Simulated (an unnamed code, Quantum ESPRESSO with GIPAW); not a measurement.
**Solid-state NMR of HBr by GIPAW**

The task is to compute the NMR parameters of HBr site by site.

Main program and level: Quantum ESPRESSO with GIPAW 8.0dev (patched build); DFT, PBEsol, plane-wave PAW (pslibrary 1.0.0 recipes), scalar-relativistic, GIPAW; a patched development version of the program.

## (1) The starting structure

Symmetry: P2_12_12_1, No. 19, orthorhombic system. Conventional cell: a = 5.848 Å, b = 6.033 Å, c = 6.254 Å, α = 90.00°, β = 90.00°, γ = 90.00°. Nearest to Br lie 1 H at 1.47 Å. Nearest to H lie 1 Br at 1.47 Å. Farther neighbours and most contacts between anions are not listed.

Structure file:

```cif
data_structure
_symmetry_space_group_name_H-M 'P2_12_12_1'
_symmetry_Int_Tables_number 19
_cell_length_a 5.8476
_cell_length_b 6.0327
_cell_length_c 6.2542
_cell_angle_alpha 90.000
_cell_angle_beta 90.000
_cell_angle_gamma 90.000
_cell_volume 220.63
loop_
_atom_site_label
_atom_site_type_symbol
_atom_site_symmetry_multiplicity
_atom_site_Wyckoff_symbol
_atom_site_fract_x
_atom_site_fract_y
_atom_site_fract_z
_atom_site_occupancy
Br1 Br 4 a 0.80656 0.27547 0.25073 1
H1 H 4 a 0.53952 0.91803 0.75001 1
```

The cell is a computed entry of the Materials Project; it need not be the form that is stable at ambient conditions.

This structure had its atoms relaxed beforehand (DFT, PBEsol, plane-wave PAW, default files (PAW set soft_2), scalar-relativistic, the unnamed code), starting from the database entry, since shieldings follow bond lengths closely.

## (2) Ground state

GIPAW is a response on top of the ground state, so the wavefunctions come first. Their errors pass straight into the induced current, hence the tight threshold. No empty states are asked for: the response is solved without them. The mesh has a spacing of 0.36 Å⁻¹ at most. The PAW files were made with ld1.x from the pslibrary 1.0.0 recipes, with GIPAW reconstruction switched on.

scf.in

```
&control
  calculation = 'scf'
  prefix = 'x'
  outdir = './tmp/'
  pseudo_dir = './'
/
&system
  ibrav = 0
  nat = 8
  ntyp = 2
  ecutwfc = 65
  ecutrho = 390
  nbnd = 36
/
&electrons
  conv_thr = 1.0d-10
  mixing_beta = 0.7
  electron_maxstep = 100
/
ATOMIC_SPECIES
  Br 79.904 Br.pbesol-dn-kjpaw_psl.1.0.0-gipaw.UPF
  H 1.008 H.pbesol-kjpaw_psl.1.0.0-gipaw.UPF
CELL_PARAMETERS angstrom
  5.84756900 0.00000000 0.00000000
  0.00000000 6.03270200 0.00000000
  0.00000000 0.00000000 6.25417200
ATOMIC_POSITIONS crystal
  Br 0.80655678 0.27546670 0.25073014
  Br 0.19344322 0.77546670 0.24926986
  Br 0.30655678 0.22453330 0.74926986
  Br 0.69344322 0.72453330 0.75073014
  H 0.53951949 0.91803047 0.75001312
  H 0.03951949 0.58196953 0.24998688
  H 0.96048051 0.08196953 0.25001312
  H 0.46048051 0.41803047 0.74998688
K_POINTS automatic
  3 3 3 1 1 1
```

On the command line:

```bash
$ mpirun -np 4 pw.x -nk 4 -in scf.in > scf.out
```

Output:

```text
[...]
as large as its charge; the limit is 4.5
     Functions over the limit replaced by smooth ones with the moment of the charge, as mend_augmentation asks: 1
     This moves results (see INPUT_PW). Waves and levels in the save fit builds from 8.0dev_s219 on
     using ibrav=0 with symmetry is DISCOURAGED, use correct ibrav instead

     bravais-lattice index     =            0
     lattice parameter (alat)  =      11.0503  a.u.
     unit-cell volume          =    1488.8593 (a.u.)^3
     number of atoms/cell      =            8
     number of atomic types    =            2
     number of electrons       =        72.00
     number of Kohn-Sham states=           36
     kinetic-energy cutoff     =      65.0000  Ry
     charge density cutoff     =     390.0000  Ry
     scf convergence threshold =      1.0E-10
     mixing beta               =       0.7000
     number of iterations used =            8  plain     mixing
     Exchange-correlation= SLA-PW-PSX-PSC
                           (   1   4  10   8   0   0   0)
[...]
Br               17.00    79.90400     Br( 1.00)
     H                 1.00     1.00800     H ( 1.00)

      4 Sym. Ops. (no inversion) found ( 3 have fractional translation)
[...]
number of k points=     8
[...]
Dense  grid:   193605 G-vectors     FFT dimensions: (  72,  72,  80)

     Smooth grid:   105371 G-vectors     FFT dimensions: (  60,  60,  64)

     Initial potential from superposition of free atoms

     starting charge      71.9999, renormalised to      72.0000
     Starting wfcs are   40 randomized atomic wfcs

     Self-consistent Calculation

     iteration #  1     ecut=    65.00 Ry     beta= 0.70
     Davidson diagonalization with overlap
     ethr =  1.00E-02,  avg # of iterations =  2.0

     Threshold (ethr) on eigenvalues was too large:
     Diagonalizing with lowered threshold

     Davidson diagonalization with overlap
     ethr =  9.96E-05,  avg # of iterations =  4.0

     total energy              =   -1794.68729122 Ry
     estimated scf accuracy    <       0.07940256 Ry

     iteration #  2     ecut=    65.00 Ry     beta= 0.70
     Davidson diagonalization with overlap
     ethr =  1.10E-04,  avg # of iterations =  2.0

     total energy              =   -1794.69494173 Ry
     estimated scf accuracy    <       0.00444924 Ry

     iteration #  3     ecut=    65.00 Ry     beta= 0.70
[...]
total energy              =   -1794.69559948 Ry
     estimated scf accuracy    <       0.00031333 Ry

[...]
total energy              =   -1794.69566538 Ry
[...]
iteration #  8     ecut=    65.00 Ry     beta= 0.70
     Davidson diagonalization with overlap
     ethr =  5.31E-12,  avg # of iterations =  4.0

     total energy              =   -1794.69566538 Ry
     estimated scf accuracy    <          9.2E-10 Ry

     iteration #  9     ecut=    65.00 Ry     beta= 0.70
     Davidson diagonalization with overlap
     ethr =  1.27E-12,  avg # of iterations =  3.0

     End of self-consistent calculation
     [one-electron energies left out]

!    total energy              =   -1794.69566538 Ry
     total all-electron energy =    -20842.766502 Ry
     estimated scf accuracy    <          4.2E-11 Ry

     The total energy is the sum of the following terms:
     one-electron contribution =   -1236.17463271 Ry
     hartree contribution      =     586.37279079 Ry
     xc contribution           =    -123.04175814 Ry
     ewald contribution        =    -459.43075569 Ry
     one-center paw contrib.   =    -562.42130963 Ry

     convergence has been achieved in   9 iterations
[...]
JOB DONE.
```

Hardware: 4 MPI ranks of Intel Xeon 6975P-C (Granite Rapids), shared host.

It converged in 9 cycles to an estimated accuracy of 4e-11 Ry, on 8 irreducible k-points.

## (3) Magnetic response

A uniform field breaks periodicity, so gipaw.x applies it as a wave of small q and takes the limit. It solves for the first-order states, builds the induced current and gets the field at each nucleus by Biot–Savart; the PAW spheres add what the smooth waves miss near the nuclei. pawproj makes the reconstruction use the PAW data sets' own projectors.

nmr.in

```
&inputgipaw
  job = 'nmr'
  prefix = 'x'
  tmp_dir = './tmp/'
  restart_mode = 'from_scratch'
  verbosity = 'low'
  q_gipaw = 0.01
  spline_ps = .true.
  conv_threshold = 1.0d-14
  use_nmr_macroscopic_shape = .false.
  pawproj(1) = .true.
  pawproj(2) = .true.
/
```

On the command line:

```bash
$ mpirun -np 4 gipaw.x -in nmr.in > nmr.out
```

Output:

```text
[banner, memory and clock lines left out]
[a note of our patched build left out]

     Parallelizing q-star over 1 images

     IMPORTANT: XC functional enforced from input :
     Exchange-correlation= PBESOL
                           (   1   4  10   8   0   0   0)
     Any further DFT definition will be discarded
     Please, verify this is what you really want

     In Br.pbesol-dn-kjpaw_psl.1.0.0-gipaw.UPF the largest augmentation function (projectors 1 and 2, L = 0) is 11.3 times
     as large as its charge; the limit is 4.5
     Functions over the limit replaced by smooth ones with the moment of the charge, as in the saved run: 1

[...]
projs nearly linearly dependent: l=0  n1,n2= 1, 2  s=  0.99970544
[...]
alpha_pv=    118.3676 eV

     spline_ps is .false., expect some extrapolation errors

     q-space interpolation up to    78.00 Rydberg

     GIPAW job: nmr
     NMR macroscopic correction: no
[...]
Computing the magnetic susceptibility     isolve=0    ethr=  0.1000E-13
     Starting from scratch
     k-point #    1 of     8      pool #  1
[...]
End of magnetic susceptibility calculation

     f-sum rule (1st term):
           -41.5737          0.0000          0.0000
             0.0000        -41.6033          0.0000
             0.0000          0.0000        -41.5221

     f-sum rule (2nd term):
            -0.1664          0.0000          0.0000
             0.0000         -0.1357          0.0000
             0.0000          0.0000         -0.2165

     f-sum rule (should be   -41.7392):
           -41.7401          0.0000          0.0000
             0.0000        -41.7390          0.0000
             0.0000          0.0000        -41.7386

[... susceptibilities left out ...]
     Contributions to the NMR chemical shifts: -------------------------------

     Macroscopic shape contribution in ppm:                    0.00
             0.0000          0.0000          0.0000
             0.0000          0.0000          0.0000
             0.0000          0.0000          0.0000

     Core contribution in ppm:

     Atom  1  Br  pos: (  0.806557  0.284188  0.268164)  core sigma:        2720.15
     Atom  2  Br  pos: (  0.193443  0.800018  0.266603)  core sigma:        2720.15
     Atom  3  Br  pos: (  0.306557  0.231642  0.801369)  core sigma:        2720.15
     Atom  4  Br  pos: (  0.693443  0.747472  0.802931)  core sigma:        2720.15
     Atom  5  H   pos: (  0.539519  0.947095  0.802164)  core sigma:           0.00
     Atom  6  H   pos: (  0.039519  0.600395  0.267369)  core sigma:           0.00
     Atom  7  H   pos: (  0.960481  0.084565  0.267397)  core sigma:           0.00
     Atom  8  H   pos: (  0.460481  0.431265  0.802136)  core sigma:           0.00

     Bare contribution in ppm:

     Atom  1  Br  pos: (  0.806557  0.284188  0.268164)  bare sigma:          93.03
[...]
Atom  2  Br  pos: (  0.193443  0.800018  0.266603)  bare sigma:          93.03
[...]
Atom  3  Br  pos: (  0.306557  0.231642  0.801369)  bare sigma:          93.03
[...]
Atom  4  Br  pos: (  0.693443  0.747472  0.802931)  bare sigma:          93.03
[...]
Atom  5  H   pos: (  0.539519  0.947095  0.802164)  bare sigma:          15.86
[...]
Atom  6  H   pos: (  0.039519  0.600395  0.267369)  bare sigma:          15.86
[...]
Atom  7  H   pos: (  0.960481  0.084565  0.267397)  bare sigma:          15.86
[...]
Atom  8  H   pos: (  0.460481  0.431265  0.802136)  bare sigma:          15.86
[...]
Diamagnetic contribution in ppm:

     Atom  1  Br  pos: (  0.806557  0.284188  0.268164)  dia sigma:         340.70
[...]
Atom  2  Br  pos: (  0.193443  0.800018  0.266603)  dia sigma:         340.70
[...]
Atom  3  Br  pos: (  0.306557  0.231642  0.801369)  dia sigma:         340.70
[...]
Atom  4  Br  pos: (  0.693443  0.747472  0.802931)  dia sigma:         340.70
[...]
Atom  5  H   pos: (  0.539519  0.947095  0.802164)  dia sigma:           0.81
[...]
Atom  6  H   pos: (  0.039519  0.600395  0.267369)  dia sigma:           0.81
[...]
Atom  7  H   pos: (  0.960481  0.084565  0.267397)  dia sigma:           0.81
[...]
Atom  8  H   pos: (  0.460481  0.431265  0.802136)  dia sigma:           0.81
[...]
Paramagnetic contribution in ppm:

     Atom  1  Br  pos: (  0.806557  0.284188  0.268164)  para sigma:        -380.40
[...]
Atom  2  Br  pos: (  0.193443  0.800018  0.266603)  para sigma:        -380.40
[...]
Atom  3  Br  pos: (  0.306557  0.231642  0.801369)  para sigma:        -380.40
[...]
Atom  4  Br  pos: (  0.693443  0.747472  0.802931)  para sigma:        -380.40
[...]
Atom  5  H   pos: (  0.539519  0.947095  0.802164)  para sigma:           0.00
[...]
Atom  6  H   pos: (  0.039519  0.600395  0.267369)  para sigma:           0.00
[...]
Atom  7  H   pos: (  0.960481  0.084565  0.267397)  para sigma:           0.00
[...]
Atom  8  H   pos: (  0.460481  0.431265  0.802136)  para sigma:           0.00
[...]
Paramagnetic US occ-occ contribution in ppm:

     Atom  1  Br  pos: (  0.806557  0.284188  0.268164)  para_oo sigma:          -1.43
[...]
Atom  2  Br  pos: (  0.193443  0.800018  0.266603)  para_oo sigma:          -1.43
[...]
Atom  3  Br  pos: (  0.306557  0.231642  0.801369)  para_oo sigma:          -1.43
[...]
Atom  4  Br  pos: (  0.693443  0.747472  0.802931)  para_oo sigma:          -1.43
[...]
Atom  5  H   pos: (  0.539519  0.947095  0.802164)  para_oo sigma:           0.00
[...]
Atom  6  H   pos: (  0.039519  0.600395  0.267369)  para_oo sigma:           0.00
[...]
Atom  7  H   pos: (  0.960481  0.084565  0.267397)  para_oo sigma:           0.00
[...]
Atom  8  H   pos: (  0.460481  0.431265  0.802136)  para_oo sigma:           0.00
[...]
Paramagnetic US L_R Q_R contribution in ppm:

     Atom  1  Br  pos: (  0.806557  0.284188  0.268164)  para_lq sigma:        -522.60
[...]
Atom  2  Br  pos: (  0.193443  0.800018  0.266603)  para_lq sigma:        -522.60
[...]
Atom  3  Br  pos: (  0.306557  0.231642  0.801369)  para_lq sigma:        -522.60
[...]
Atom  4  Br  pos: (  0.693443  0.747472  0.802931)  para_lq sigma:        -522.60
[...]
Atom  5  H   pos: (  0.539519  0.947095  0.802164)  para_lq sigma:           0.00
[...]
Atom  6  H   pos: (  0.039519  0.600395  0.267369)  para_lq sigma:           0.00
[...]
Atom  7  H   pos: (  0.960481  0.084565  0.267397)  para_lq sigma:           0.00
[...]
Atom  8  H   pos: (  0.460481  0.431265  0.802136)  para_lq sigma:           0.00
[...]
Total NMR chemical shifts in ppm: ---------------------------------------
     (adopting the Simpson convention for anisotropy and asymmetry)-----------

     Atom  1  Br  pos: (  0.806557  0.284188  0.268164)  Total sigma:        2249.43
          2246.0973       -297.7477         -1.1363
          -298.6973       2519.7556          1.5810
            -1.2052          1.7047       1982.4500

     Br      1    anisotropy:    692.42    eta:    0.1568
[...]
Atom  2  Br  pos: (  0.193443  0.800018  0.266603)  Total sigma:        2249.43
[... its tensor is left out ...]
     Atom  3  Br  pos: (  0.306557  0.231642  0.801369)  Total sigma:        2249.43
[... its tensor is left out ...]
     Atom  4  Br  pos: (  0.693443  0.747472  0.802931)  Total sigma:        2249.43
[... its tensor is left out ...]
     Atom  5  H   pos: (  0.539519  0.947095  0.802164)  Total sigma:          16.67
            16.2153        -14.2177          0.0365
           -13.4665         26.4507         -0.0683
             0.0398         -0.0705          7.3319

     H       5    anisotropy:     29.14    eta:    0.0390
[...]
Atom  6  H   pos: (  0.039519  0.600395  0.267369)  Total sigma:          16.67
[... its tensor is left out ...]
     Atom  7  H   pos: (  0.960481  0.084565  0.267397)  Total sigma:          16.67
[... its tensor is left out ...]
     Atom  8  H   pos: (  0.460481  0.431265  0.802136)  Total sigma:          16.67
[... its tensor is left out ...]
```

The f-sum rule is met to 9.0e-4 of 41.7 (0.002 %). Converged shieldings require that this miss be small, but a small miss does not prove them. This build smooths some augmentation functions of the files as it reads them, which, it says, moves results; by how much was not measured here.

From the symmetric part of each tensor, with principal values σ11 ≤ σ22 ≤ σ33: σ_iso is their mean, the span is σ33 − σ11 and the skew 3(σ_iso − σ22)/span. (gipaw.x prints an anisotropy in another convention.)

| site | atom no. | atoms in cell | σ_iso (ppm) | span (ppm) | skew |
| --- | --- | --- | --- | --- | --- |
| Br | 1 | 4 | 2249 | 729 | 0.80 |
| H | 5 | 4 | 16.67 | 29.52 | 0.95 |

The macroscopic shape term is switched off. For a spherical sample the valence susceptibility of this run would add about 7 ppm to every site, a rough estimate, since the susceptibility converges slowly and lacks part of the PAW terms. Differences within the crystal don't depend on it, but shieldings of different compounds can't be compared to better than a few ppm without it.

In this run the largest span among the lighter atoms is that of H (site symmetry 1), with principal values 6.58, 7.33 and 36.09 ppm. On Br the most shielded direction lies 5° off its short bond to H: a field along the bond can't mix the bonding orbital with those across it, so the paramagnetic term is smallest there. On H the most shielded direction lies along its short bond to Br.

How the isotropic values are made up (ppm). The core part is that of the free atom's core; bare is the current of the smooth valence states; the last two are what the PAW spheres add to the diamagnetic and the paramagnetic current:

```
site    core  bare  reconstruction, dia  reconstruction, para
  Br  2720.2  93.0                340.7                -904.4
   H     0.0  15.9                  0.8                   0.0
```

## (4) Quadrupolar couplings

2H and 81Br have a quadrupole moment, which couples to the field gradient and broadens the lines. The gradient is a property of the ground-state density and needs no response; it is taken from a second code that counts the whole PAW charge. C_Q = eQV_zz/h, with Q = 0.00285783 barn for 2H, 0.2579 barn for 81Br.

This step: DFT, PBEsol, plane-wave PAW, default files (PAW set soft_2), scalar-relativistic, field gradients (unnamed code), on the same atoms.

input.yaml

```yaml
crystal:
  lattice:
    - [5.847569, 0.0, 0.0]
    - [0.0, 6.032702, 0.0]
    - [0.0, 0.0, 6.254172]
  atoms:
    - { symbol: Br, position: [0.8065567782, 0.2754666993, 0.2507301431] }
    - { symbol: Br, position: [0.1934432218, 0.7754666993, 0.2492698569] }
    - { symbol: Br, position: [0.3065567782, 0.2245333007, 0.7492698569] }
    - { symbol: Br, position: [0.6934432218, 0.7245333007, 0.7507301431] }
    - { symbol: H, position: [0.5395194862, 0.9180304746, 0.7500131218] }
    - { symbol: H, position: [0.0395194862, 0.5819695254, 0.2499868782] }
    - { symbol: H, position: [0.9604805138, 0.0819695254, 0.2500131218] }
    - { symbol: H, position: [0.4604805138, 0.4180304746, 0.7499868782] }
kpoints:
  mp_grid: { grid: [3, 3, 3] }
scf:
  occupations: { method: fixed }
hamiltonian:
  xc: pbesol
output:
  forces: false
  stress: false
  efg: { quadrupole_moments_barn: { Br: 0.2579, H: 0.00285783 } }
```

On the command line:

```bash
$ dft run input.yaml --threads 4 --pin off --max-ram 8192MiB --backend cpu --events-out ev --progress --plain --runs-dir out
```

Output:

```text
[... set-up, SCF cycles and energies left out ...]
--- PAW observables at the nuclei: V_zz in 10²¹ V/m², potentials from the cell's mean, atoms counted from 1 ---
  atom   1  Br V_zz =   +57.518634   η = 0.2306   by run symmetry: allowed   C_q = +358.6859 MHz
  atom   2  Br V_zz =   +57.518634   η = 0.2306   by run symmetry: allowed   C_q = +358.6859 MHz
  atom   3  Br V_zz =   +57.518634   η = 0.2306   by run symmetry: allowed   C_q = +358.6859 MHz
  atom   4  Br V_zz =   +57.518634   η = 0.2306   by run symmetry: allowed   C_q = +358.6859 MHz
  atom   5  H  V_zz =    +1.453584   η = 0.0324   by run symmetry: allowed   C_q = +0.1004 MHz
  atom   6  H  V_zz =    +1.453584   η = 0.0324   by run symmetry: allowed   C_q = +0.1004 MHz
  atom   7  H  V_zz =    +1.453584   η = 0.0324   by run symmetry: allowed   C_q = +0.1004 MHz
  atom   8  H  V_zz =    +1.453584   η = 0.0324   by run symmetry: allowed   C_q = +0.1004 MHz
[the lines on potentials at the nuclei are left out]
```

The job ended after 0.72 s (4 threads; peak memory 0.47 GiB).

The same from gipaw.x, job efg, which warns that it leaves out the neighbours' augmentation charge. V_zz in 10²¹ V/m²:

```
site  unnamed  gipaw.x  η_Q, first  η_Q, second
  Br  57.519   56.682        0.23         0.23
   H   1.454    9.534        0.03         0.01
```

Among gradients over 0.05 the ratio is farthest from one on H, by 556 %; the first column is used below.

The coupling of 81Br on Br (spin 3/2, C_Q 358.69 MHz) is strong: ν_Q = 3C_Q/[2I(2I−1)] reaches 165 % of the Zeeman splitting at 9.4 T. Second-order theory fails there; such lines are recorded static at high field, or by NQR.

## (5) From shieldings to shifts

Covalently bonded atoms count as neighbours within 1.18 times the sum of their radii. Otherwise a cation's neighbours lie within 1.2 times its shortest bond (1.3 for large cations, each anion's radius taken off where they differ), and an anion's are the cations that count it.

```csv
site,atom no.,atoms in cell,surroundings,bonds (Å),σ_iso (ppm),C_Q (MHz),η_Q
Br,1,4,bound to H,1.474,2249,358.7,0.23
H,5,4,bound to Br,1.474,16.67,0.100,0.03
```

## (6) Summary of results

| Quantity | Value |
| --- | --- |
| 1H shielding without shape term | 16.67 ppm |
| 2H size of C_Q | 0.100 MHz |
| 81Br shielding without shape term | 2249 ppm |
| 81Br size of C_Q | 358.69 MHz |

1H has one site (bound to Br), with isotropic shielding 16.67 ppm (shape term left out). A shift needs a reference, δ = σ_ref − σ, fixed on measured compounds; for 1H of this kind at this level too few were at hand, or they scattered too widely about a line, so none is given. No sound run at another cutoff or mesh is at hand, so convergence rests on the f-sum rule and on experience with these files. Hydrogen's values are less sure: spans of ¹H carry errors of some ppm on PAW files, the bulk susceptibility matters on its narrow scale, and it is treated as a fixed classical nucleus at 0 K. This build of gipaw.x prints that it is not audited and that its numbers are no references by themselves. It also reports spline_ps as false although the input sets it; why was not traced.

[Banner, clock, file and message-heading lines were taken out of the pw.x and gipaw.x logs.]

[Logs are printed without paths, hosts, clocks, repeated set-up lines and the standing remarks that a program may print on its own settings, such as how far it seeks lower states.]

[Hosts, paths, dates, database ids (printed as entryN), source tags and the programs' standing remarks are cut or masked in the printed files.]

[Where no reference line passes its bar on scatter, no shift is given, so a measured shift of this compound may stand uncompared.]
